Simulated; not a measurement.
**Bands by layer and vacuum level of the (001) face of hcp Os (6-atom slab)**

Aim: the bands that angle-resolved photoemission would see on the (001) face of hcp Os (6-atom slab), and the vacuum level. Spin–orbit coupling is left out of the bands unless a step names it.

Calculated with an electronic-structure code; DFT, PBEsol, plane-wave PAW, default files, scalar-relativistic.

## Step 1: The structure

It takes space group P6_3/mmc (No. 194, hexagonal). Conventional cell: a = 2.734 Å, b = 2.734 Å, c = 4.320 Å, α = 90.00°, β = 90.00°, γ = 120.00°. Os has 12 Os at 2.68 to 2.73 Å nearest.

## Step 2: The crystal that the slab is cut from

The crystal itself, as given and without relaxation, is the reference for what the surface changes.

input.yaml reads:

```yaml
crystal:
  lattice:
    - [2.7341, 0.0, 0.0]
    - [-1.36705, 2.3678000565, 0.0]
    - [0.0, 0.0, 4.3197]
  atoms:
    - { symbol: Os, position: [0.6666666667, 0.3333333333, 0.75] }
    - { symbol: Os, position: [0.3333333333, 0.6666666667, 0.25] }
kpoints:
  mp_grid: { grid: [12, 12, 6] }
scf:
  occupations: { method: fermi_dirac, width: 0.05 }
  n_extra_bands: 4
hamiltonian:
  xc: pbesol
  pseudopotentials: { kind: paw }
output:
  forces: true
  stress: true
```

Command:

```
$ dft run input.yaml --threads 8 --pin off --max-ram 23552MiB --backend cpu --events-out ev --progress --plain --runs-dir out
```

Numbers of over 12 decimals in the logs are rounded to 6 here.

The log of the run:

```text
scf.n_extra_bands = 4 over 16 filled bands (N_el = 32.0): the run solves 20 bands
Engine: dft, aarch64-unknown-linux-gnu
Pseudopotentials: kind: paw
Pseudopotential: Os, paw, valence charge 16, recommended cutoff 420 eV (normal), Os.paw
Functional definition: PBEsol
  exchange = pbesol_x
  correlation = pbesol_c
Crystal: 2 atoms, lattice volume = 27.965 Å³
Basis set: ecut = 420 eV, 537 PW (Γ), exchange–correlation on 40×40×60 points (8 copies of the dense FFT grid, shifted against one another)
Bands: 20, of which v1, the nominal top of the filled ones, is band 16 counted from 1 (15 counted from 0)
Symmetry: 24 space group operations
Space group: P63/mmc (ITA 194), of the structure as read, at distance tolerance 3.0e-5 Å
k-points: 76 of 864
Non-local potential: Os, projectors of the file, l = 0: 3, l = 1: 2, l = 2: 2, l = 3: 1
PAW form: soft (Blöchl's): semilocal exchange-correlation on the pseudo side does not see the compensation charge
PAW frozen core: Os, regenerated for the run's functional, and the local potential with it (the file was generated under x = pbe(κ = 0.804, μ = 0.219515), c = pbe(β = 0.066725))
PAW one-centre angular grid: Os, 590 points (default); XC on 64 Gauss nodes
Initial density: superposition of atomic densities (neutral atoms: chi_scale 0, normalization atom), corrected by the library's trained network
Initial wavefunctions: pseudopotential atomic-orbital guess
Functional: x = pbesol(κ = 0.804, μ = 0.123457), c = pbesol(β = 0.046)
SCF iter   1: F=—  HF=-22502.122303 eV  |F-HF|=—  |Δ(HF+E_count)|=         —  Δρ=1.09e-2  dr2=1.60e-2  ethr=1.77e-3  ⟨swp⟩=4.9  Hψ=5984  notcnv=0
preconditioner: auto → none  [metal: Δε(μ)=0.044 eV  Ē_g=6.899 eV  σ=0.050 eV  W_gap=0.21  n_scr=8 (ndim 8)  ℏωp=28.1 eV  f_vac=0.000  D(μ)=1.24/eV (n_scr^D=8)  sad-step TF]
SCF iter   2: F=—  HF=-22502.121473 eV  |F-HF|=—  |Δ(HF+E_count)|=   8.30e-4  Δρ=6.18e-3  dr2=4.96e-3  ethr=5.01e-5  ⟨swp⟩=1.2  Hψ=2163  notcnv=0
SCF iter   3: F=—  HF=-22502.121133 eV  |F-HF|=—  |Δ(HF+E_count)|=   3.40e-4  Δρ=3.10e-4  dr2=1.70e-5  ethr=1.55e-5  ⟨swp⟩=2.0  Hψ=2084  notcnv=0
SCF iter   4: F=—  HF=-22502.121152 eV  |F-HF|=—  |Δ(HF+E_count)|=   1.87e-5  Δρ=5.03e-5  dr2=5.77e-7  ethr=5.31e-8  ⟨swp⟩=2.1  Hψ=2171  notcnv=0
iter 5 did not close the SCF: its close was put off for the readings that it lacked (scf_convergence_deferred on its scf_iter line)
SCF iter   5: F=-22502.121152 eV  HF=-22502.121152 eV  |F-HF|=4.41e-9  |Δ(HF+E_count)|=   1.62e-7  Δρ=6.69e-6  dr2=8.76e-9  ethr=1.80e-9  ⟨swp⟩=2.0  Hψ=2127  notcnv=0
SCF iter   6: F=-22502.121152 eV  HF=-22502.121152 eV  |F-HF|=1.56e-10  |Δ(HF+E_count)|=   1.94e-9  Δρ=1.32e-6  dr2=2.99e-10  ethr=2.74e-11  ⟨swp⟩=1.9  Hψ=4538  notcnv=0
SCF 1 converged in 6 iterations: F = -22502.121152 eV  dr2 = 2.99e-10
  greatest PAW one-centre occupation: 1.000 electrons in one spin orbital (limit 2), on the Os atom at site 1 (counted from 0), in its partial waves of l = 0
SCF converged after 6 iterations
Free energy (F): -22502.121152 eV
Harris-Foulkes:  -22502.121152 eV  (|F-HF|=1.56e-10)
Internal energy: -22502.111000 eV  (E = F + TS)
E sigma→0 (E₀):  -22502.116076 eV
Entropy (-TS):   -0.010152 eV (-5.076 meV/atom)
Fermi energy:    25.799619 eV
--- Per-component energies (eV) ---
  E_band       = -134.960920
  E_kinetic    = 1124.155336
  E_local      = -1570.703912  (includes V_loc(G=0)·N_el)
  E_nonlocal   = 2.598540
  E_hartree    = 650.455841
  E_xc         = -530.684774
  E_vxc        = -567.820279  (∫ρ·V_xc dr)
  E_paw        = -17759.847445  (= ΣΔE_a)
  E_vpaw       = -424.101847  (= ΣTr[D̂ρ^β])
  E_aug_tail   = -0.000170  (compensation charges beyond the density's cutoff)
  E_ewald      = -4418.580283
  E_core_change = 0.495866  (= ΣΔE_core)
  E_smearing   = -0.010152  (= −TS)
  E_closure    = -0.000000  (closes the sum)
  Σ components = -22502.121152   (vs F -22502.121152, Δ=0.00e0)
--- Forces (eV/Å), atoms counted from 1 ---
  atom   1  Os    -0.00000000     0.00000000     0.00000000
  atom   2  Os    -0.00000000    -0.00000000     0.00000000
  max |Σ_I F_I| component: 1.11e-16 eV/Å
--- Stress (GPa, compression-positive) ---
       -3.210499       0.000000       0.000000
        0.000000      -3.210499      -0.000000
        0.000000      -0.000000      -1.875078
  P = ⅓ Tr σ = -2.7654 GPa (-27.654 kbar)
```

It took 0.5 s on 8 threads of Arm Neoverse V1, shared host; peak memory 0.33 GiB; 2.2 s of CPU time.

Reading the cycles: dr2 is the Hartree energy of the density residual (eV), the measure of convergence; HF is the Harris–Foulkes estimate of the energy, which meets the free energy F at convergence.

This step gave:

* free energy: -22502.1212 eV
* energy at zero smearing: -22502.1161 eV
* smearing term TS: 0.01015 eV
* Fermi energy: 25.80 eV
* symmetry operations: 24
* pressure: -2.765 GPa

At -2.8 GPa the cell is away from the equilibrium volume of this level: left free, it would shrink.

## Step 3: Relaxation

System of this step: Os. The cell holds 6 atoms: 6 Os. Cell: a = 2.734 Å, b = 2.734 Å, c = 26.799 Å, α = 90.0°, β = 90.0°, γ = 120.0°. It derives from Os. How the cell was made: stoichiometric; both faces alike. Regions: L1, 1 atom (1 Os); L2, 1 atom (1 Os); L3, 1 atom (1 Os); mid, 1 atom (1 Os); rest, 2 atoms (2 Os). Vacuum lies along c.

Levels and vacuum steps follow bond lengths, so the atoms are relaxed first. 2 atoms are held to stand for the bulk.

input.yaml reads:

```yaml
crystal:
  lattice:
    - [2.7341, 0.0, 0.0]
    - [-1.36705, 2.3678000565, 0.0]
    - [0.0, 0.0, 26.79925]
  atoms:
    - { symbol: Os, position: [0.666666667, 0.333333333, 0.701484183] }
    - { symbol: Os, position: [0.333333333, 0.666666667, 0.62089051] }
    - { symbol: Os, position: [0.666666667, 0.333333333, 0.540296837] }
    - { symbol: Os, position: [0.333333333, 0.666666667, 0.459703163] }
    - { symbol: Os, position: [0.666666667, 0.333333333, 0.37910949] }
    - { symbol: Os, position: [0.333333333, 0.666666667, 0.298515817] }
kpoints:
  mp_grid: { grid: [12, 12, 1] }
scf:
  occupations: { method: fermi_dirac, width: 0.05 }
  n_extra_bands: 8
hamiltonian:
  xc: pbesol
  pseudopotentials: { kind: paw }
output:
  forces: true
  write_potential: true
  volumetric_format: []
relax:
  f_tol: 0.03
  max_steps: 45
  constraints: [{ sites: [2, 3] }]
```

The log of the run:

```text
[...]
Crystal: 6 atoms, lattice volume = 173.493 Å³
Basis set: ecut = 420 eV, 3419 PW (Γ), exchange–correlation on 40×40×360 points (8 copies of the dense FFT grid, shifted against one another)
Bands: 56, of which v1, the nominal top of the filled ones, is band 48 counted from 1 (47 counted from 0)
Symmetry: 12 space group operations
[...]
k-points: 19 of 144
[...]
SCF iter   1: F=—  HF=-67503.545265 eV  |F-HF|=—  |Δ(HF+E_count)|=         —  Δρ=8.22e-3  dr2=4.57e-1  ethr=1.77e-3  ⟨swp⟩=8.9  Hψ=5135  notcnv=0
[...]
SCF iter   6: F=-67503.534992 eV  HF=-67503.534991 eV  |F-HF|=6.26e-7  |Δ(HF+E_count)|=   1.38e-6  Δρ=3.38e-5  dr2=2.62e-6  ethr=2.34e-8  ⟨swp⟩=13.8  Hψ=10111  notcnv=0
SCF 1 converged in 6 iterations: F = -67503.534992 eV  dr2 = 2.62e-6
[...]
relax step   1: F+E_penalty+E_count = -67503.53499155 eV  Δ(F+E_penalty+E_count) = +0.000e0 eV  max|allowed force component| = 1.240e0 eV/Å  Δτ_max = 0.0000 Å  (6 SCF iters, dr2 threshold 2.25e-5 eV, accepted)
[...]
iter 1 solved again at ethr=2.04e-3 eV; its pass at ethr=3.10e-3 eV (dr2=1.96e0 eV) is discarded
[...]
SCF iter   7: F=-67503.466527 eV  HF=-67503.466527 eV  |F-HF|=1.28e-7  |Δ(HF+E_count)|=   7.81e-6  Δρ=3.18e-5  dr2=2.41e-6  ethr=2.22e-8  ⟨swp⟩=13.7  Hψ=9905  notcnv=0
SCF 2 converged in 7 iterations: F = -67503.466527 eV  dr2 = 2.41e-6
relax step   2: F+E_penalty+E_count = -67503.46652701 eV  Δ(F+E_penalty+E_count) = +6.846e-2 eV  max|allowed force component| = 1.919e0 eV/Å  Δτ_max = 0.1974 Å  (7 SCF iters, dr2 threshold 9.60e-5 eV, rejected (line search))
[...]
SCF iter   8: F=-67503.649547 eV  HF=-67503.649547 eV  |F-HF|=8.21e-9  |Δ(HF+E_count)|=   5.73e-7  Δρ=3.30e-6  dr2=3.55e-8  ethr=1.04e-10  ⟨swp⟩=12.1  Hψ=8961  notcnv=0
SCF 3 converged in 8 iterations: F = -67503.649547 eV  dr2 = 3.55e-8
relax step   3: F+E_penalty+E_count = -67503.64954695 eV  Δ(F+E_penalty+E_count) = -1.146e-1 eV  max|allowed force component| = 2.946e-1 eV/Å  Δτ_max = 0.0967 Å  (8 SCF iters, accepted)
[...]
relax step   4: F+E_penalty+E_count = -67503.65214312 eV  Δ(F+E_penalty+E_count) = -2.596e-3 eV  max|allowed force component| = 8.696e-2 eV/Å  Δτ_max = 0.0205 Å  (5 SCF iters, dr2 threshold 5.42e-6 eV, accepted)
SCF iter   1: F=—  HF=-67503.653328 eV  |F-HF|=—  |Δ(HF+E_count)|=         —  Δρ=8.06e-4  dr2=5.27e-3  ethr=3.34e-5  ⟨swp⟩=2.2  Hψ=1951  notcnv=0  defer=21
[...]
SCF iter   6: F=-67503.653018 eV  HF=-67503.653018 eV  |F-HF|=5.64e-8  |Δ(HF+E_count)|=   3.94e-7  Δρ=4.20e-6  dr2=5.12e-8  ethr=1.04e-10  ⟨swp⟩=12.1  Hψ=8964  notcnv=0
SCF 5 converged in 6 iterations: F = -67503.653018 eV  dr2 = 5.12e-8
relax step   5: F+E_penalty+E_count = -67503.65301798 eV  Δ(F+E_penalty+E_count) = -8.749e-4 eV  max|allowed force component| = 1.095e-3 eV/Å  Δτ_max = 0.0083 Å  (6 SCF iters, accepted)
NSCF: frozen V_eff on 19 k-points
the search or the solves at the SCF's close seem to have found levels that the self-consistency loop had missed (the run counts 1). By its estimate they hold under 1e-12 electrons; where the run keeps them, the occupations were computed again with them
WARN: The output density's exchange-correlation potential varies sharply where the density is thin. Do not read a vacuum level from v_tot or v_xc, or from such a field of the output density. On a cell that repeats whose density bears no net charge and no dipole along the vacuum's axis use v_es (v_loc + v_h of the components); under efield.dipole_correction with no amplitude use v_es + v_field, which holds any externa [...]
SCF converged after 6 iterations
Free energy (F): -67503.653018 eV
[...]
Internal energy: -67503.617755 eV  (E = F + TS)
E sigma→0 (E₀):  -67503.635387 eV
Entropy (-TS):   -0.035263 eV (-5.877 meV/atom)
Fermi energy:    9.737281 eV
[...]
--- Forces (eV/Å), atoms counted from 1 ---
  atom   1  Os    -0.00000000    -0.00000000     0.00109452
  atom   2  Os    -0.00000000     0.00000000    -0.00002281
  atom   3  Os     0.00000000    -0.00000000     0.38841646
  atom   4  Os    -0.00000000     0.00000000    -0.38841646
  atom   5  Os    -0.00000000    -0.00000000     0.00002281
  atom   6  Os     0.00000000     0.00000000    -0.00109452
  max |Σ_I F_I| component: 1.85e-17 eV/Å
--- Band table (eV; the first three rows and the last of 19) ---
  k-point 0: bands = [... 44 lower, 7.3912, 7.3912, 7.8539, 8.5047, 8.5047, 9.2881, 9.2881, 9.5693, ... 4 higher]
  k-point 1: bands = [... 44 lower, 7.4473, 7.5908, 7.8856, 8.3318, 8.4267, 8.9297, 9.2149, 9.2163, ... 4 higher]
  k-point 2: bands = [... 44 lower, 7.6479, 7.8372, 7.9670, 8.1671, 8.3903, 8.6336, 9.0321, 9.2215, ... 4 higher]
  k-point 18: bands = [... 44 lower, 8.2586, 8.8489, 10.1268, 10.7498, 10.7498, 11.2744, 11.2744, 11.3236, ... 4 higher]
--- Relaxed structure (5 steps of the walk, 4 accepted, 0 SCFs on fresh bases) ---
  F+E_penalty+E_count = -67503.65301798 eV   max|allowed force component| = 1.095e-3 eV/Å
  atoms:
    - { symbol: Os, position: [0.666667, 0.333333, 0.697823] }
    - { symbol: Os, position: [0.333333, 0.666667, 0.620538] }
    - { symbol: Os, position: [0.666667, 0.333333, 0.540296837] }
    - { symbol: Os, position: [0.333333, 0.666667, 0.459703163] }
    - { symbol: Os, position: [0.666667, 0.333333, 0.379462] }
    - { symbol: Os, position: [0.333333, 0.666667, 0.302177] }
```

The job ended after 7.6 s (8 threads; peak memory 0.75 GiB).

The steps of the relaxation:

| step | energy less that of the first step (eV) | largest force component (eV/Å) |
| --- | --- | --- |
| 1 | 0.0000 | 1.2395 |
| 2 | 0.0685 | 1.9189 |
| 3 | -0.1146 | 0.2946 |
| 4 | -0.1172 | 0.0870 |
| 5 | -0.1180 | 0.0011 |

Relaxation step 2 was tried and not accepted.

Forces are held to the 12 operations that the run works with; a distortion that breaks them can't arise in this run.

The atoms that moved most (Å):

| atom | dx | dy | dz | length |
| --- | --- | --- | --- | --- |
| Os6 | 0.000 | 0.000 | 0.098 | 0.098 |
| Os1 | 0.000 | 0.000 | -0.098 | 0.098 |
| Os5 | 0.000 | 0.000 | 0.009 | 0.009 |
| Os2 | 0.000 | 0.000 | -0.009 | 0.009 |

This step gave:

- free energy: -67503.6530 eV
- energy at zero smearing: -67503.6354 eV
- smearing term TS: 0.03526 eV
- Fermi energy: 9.737 eV
- symmetry operations: 12
- work function, upper face: 5.476 eV
- work function, lower face: 5.476 eV

The relaxation ends 20 meV an atom lower, with a largest force component of 0.0011 eV/Å on the free atoms.

## Step 4: Layer-resolved bands, DOS and potential

This is the main run. States are solved along the surface zone's path and weighed by where they lie along the normal, since photoemission sees the top layers.

input.yaml reads:

```yaml
crystal:
  lattice:
    - [2.7341, 0.0, 0.0]
    - [-1.36705, 2.3678000565, 0.0]
    - [0.0, 0.0, 26.79925]
  atoms:
    - { symbol: Os, position: [0.6666666667, 0.3333333333, 0.6978230749] }
    - { symbol: Os, position: [0.3333333333, 0.6666666667, 0.620537726] }
    - { symbol: Os, position: [0.6666666667, 0.3333333333, 0.540296837] }
    - { symbol: Os, position: [0.3333333333, 0.6666666667, 0.459703163] }
    - { symbol: Os, position: [0.6666666667, 0.3333333333, 0.379462274] }
    - { symbol: Os, position: [0.3333333333, 0.6666666667, 0.3021769251] }
kpoints:
  mp_grid: { grid: [18, 18, 1] }
scf:
  occupations: { method: fermi_dirac, width: 0.05 }
  n_extra_bands: 8
hamiltonian:
  xc: pbesol
  pseudopotentials: { kind: paw }
output:
  forces: true
  write_potential: true
  volumetric_format: []
  dos:
    projected: true
    de: 0.05
    e_range: [-30, 12]
    method: { smearing: { sigma: 0.15, scheme: gaussian } }
  eigenstates:
    kpoints:
      - [0.33333333, 0.33333333, 0.0]
      - [0.31666667, 0.31666667, 0.0]
      - [0.3, 0.3, 0.0]
      - [0.28333333, 0.28333333, 0.0]
      - [0.26666667, 0.26666667, 0.0]
      - [0.25, 0.25, 0.0]
      # [... 40 more points ...]
      - [0.36666667, 0.26666667, 0.0]
      - [0.35, 0.3, 0.0]
    e_range: [-8.0, 4.0]
    unfold:
      supercell_matrix: [[1, 0, 0], [0, 1, 0], [0, 0, 1]]
      layers:
        axis: 3
        edges: [0.152919, 0.419582, 0.419682, 0.580317, 0.580417, 0.84708]
```

The log of the run:

```text
[...]
Crystal: 6 atoms, lattice volume = 173.493 Å³
Basis set: ecut = 420 eV, 3419 PW (Γ), exchange–correlation on 40×40×360 points (8 copies of the dense FFT grid, shifted against one another)
Bands: 56, of which v1, the nominal top of the filled ones, is band 48 counted from 1 (47 counted from 0)
Symmetry: 12 space group operations
[...]
k-points: 37 of 324
[...]
SCF iter   1: F=—  HF=-67503.676585 eV  |F-HF|=—  |Δ(HF+E_count)|=         —  Δρ=8.92e-3  dr2=7.85e-1  ethr=1.77e-3  ⟨swp⟩=8.9  Hψ=10131  notcnv=0
[...]
SCF iter   8: F=-67503.662195 eV  HF=-67503.662195 eV  |F-HF|=5.29e-8  |Δ(HF+E_count)|=   1.90e-7  Δρ=2.79e-6  dr2=1.21e-8  ethr=1.04e-10  ⟨swp⟩=16.6  Hψ=17890  notcnv=0
SCF 1 converged in 8 iterations: F = -67503.662195 eV  dr2 = 1.21e-8
[...]
SCF converged after 8 iterations
Free energy (F): -67503.662195 eV
[...]
Internal energy: -67503.628941 eV  (E = F + TS)
E sigma→0 (E₀):  -67503.645568 eV
Entropy (-TS):   -0.033255 eV (-5.542 meV/atom)
Fermi energy:    9.752112 eV
[...]
--- Forces (eV/Å), atoms counted from 1 ---
  atom   1  Os     0.00000000    -0.00000000    -0.04768814
  atom   2  Os     0.00000000     0.00000000     0.03699555
  atom   3  Os     0.00000000    -0.00000000     0.34469351
  atom   4  Os     0.00000000     0.00000000    -0.34469351
  atom   5  Os     0.00000000    -0.00000000    -0.03699555
  atom   6  Os    -0.00000000     0.00000000     0.04768814
  max |Σ_I F_I| component: 8.33e-17 eV/Å
--- Band table (eV; the first three rows and the last of 37) ---
  k-point 0: bands = [... 44 lower, 7.4138, 7.4138, 7.8659, 8.5249, 8.5249, 9.3029, 9.3029, 9.5686, ... 4 higher]
  k-point 1: bands = [... 44 lower, 7.3734, 7.5034, 7.9144, 8.4470, 8.4805, 9.1752, 9.2662, 9.3653, ... 4 higher]
  k-point 2: bands = [... 44 lower, 7.5740, 7.7656, 7.8233, 8.2250, 8.4385, 8.6774, 9.0869, 9.2013, ... 4 higher]
  k-point 36: bands = [... 44 lower, 8.2928, 8.8675, 10.1409, 10.7537, 10.7537, 11.3028, 11.3028, 11.3424, ... 4 higher]
```

The job ended after 6.8 s (8 threads; peak memory 0.88 GiB).

This step gave:

- free energy: -67503.6622 eV
- energy at zero smearing: -67503.6456 eV
- smearing term TS: 0.03325 eV
- Fermi energy: 9.752 eV
- zero of energy: Fermi level
- share of occupied states in no projected shell: 0.0227 of the occupied states in the window
- DOS at the Fermi level: 4.047 states/eV/cell
- work function, upper face: 5.442 eV
- work function, lower face: 5.442 eV

A(k,E), total over k along the path and E. Zero: Fermi level.

Values in eV⁻¹, 12 rows by 16 columns, each cell a mean:
```
3.0 2.1 1.7 3.0 2.0 2.0 2.0 2.0 1.9 1.9 4.5 2.9 2.2 1.9 2.7 2.9
1.3 2.2 2.5 2.7 2.6 2.1 3.0 2.5 2.3 3.4 3.6 1.9 2.0 2.0 1.0 1.3
1.2 1.0 1.9 3.2 3.3 3.5 3.2 3.5 3.2 3.9 2.2 2.2 1.7 2.2 1.7 1.3
2.5 1.7 1.3 2.7 4.2 3.7 3.0 3.3 4.1 3.0 2.5 2.6 2.5 2.6 3.4 2.5
2.7 4.1 3.5 3.5 5.1 5.4 5.0 5.3 5.9 5.4 4.0 3.3 2.8 2.8 2.5 2.7
3.8 3.5 4.0 3.5 5.0 7.4 7.9 7.6 6.2 4.4 4.9 3.1 2.4 2.2 2.9 3.6
3.9 3.8 3.8 4.4 3.7 5.3 6.9 6.3 4.0 3.2 1.7 1.5 1.7 2.3 2.6 3.9
2.1 2.7 3.4 3.0 3.8 2.3 0.9 1.3 3.7 3.6 2.4 1.6 1.5 2.0 3.3 2.2
5.1 4.4 3.6 4.0 2.0 0.5 0.3 0.4 0.9 2.5 3.0 2.8 2.6 2.8 3.4 4.9
4.8 3.6 3.3 3.3 1.2 0.3 0.2 0.2 0.5 1.5 1.9 2.2 2.4 2.3 3.3 4.7
2.0 3.4 3.3 1.6 2.3 0.8 0.3 0.4 1.8 2.6 2.9 2.7 2.3 3.1 3.6 2.1
0.4 0.5 1.2 1.4 1.3 2.4 1.7 2.3 1.8 1.3 2.1 3.4 3.8 3.3 1.2 0.4
```
Columns: k along the path (Å⁻¹) from 0 to 3.62; rows upwards: E (eV) from -7.7 to 1.19.

(Part 1 of 3 ends here.)

[Logs are printed without paths, hosts, clocks, repeated set-up lines and the standing remarks that a program may print on its own settings, such as how far it seeks lower states.]

[Hosts, paths, dates, database ids (printed as entryN), source tags and the programs' standing remarks are cut or masked in the printed files.]

[Maps of the electrostatic potential energy from the program leave out the sawtooth potential of an applied field or a dipole correction, so their vacuum need not be flat; work functions include it.]
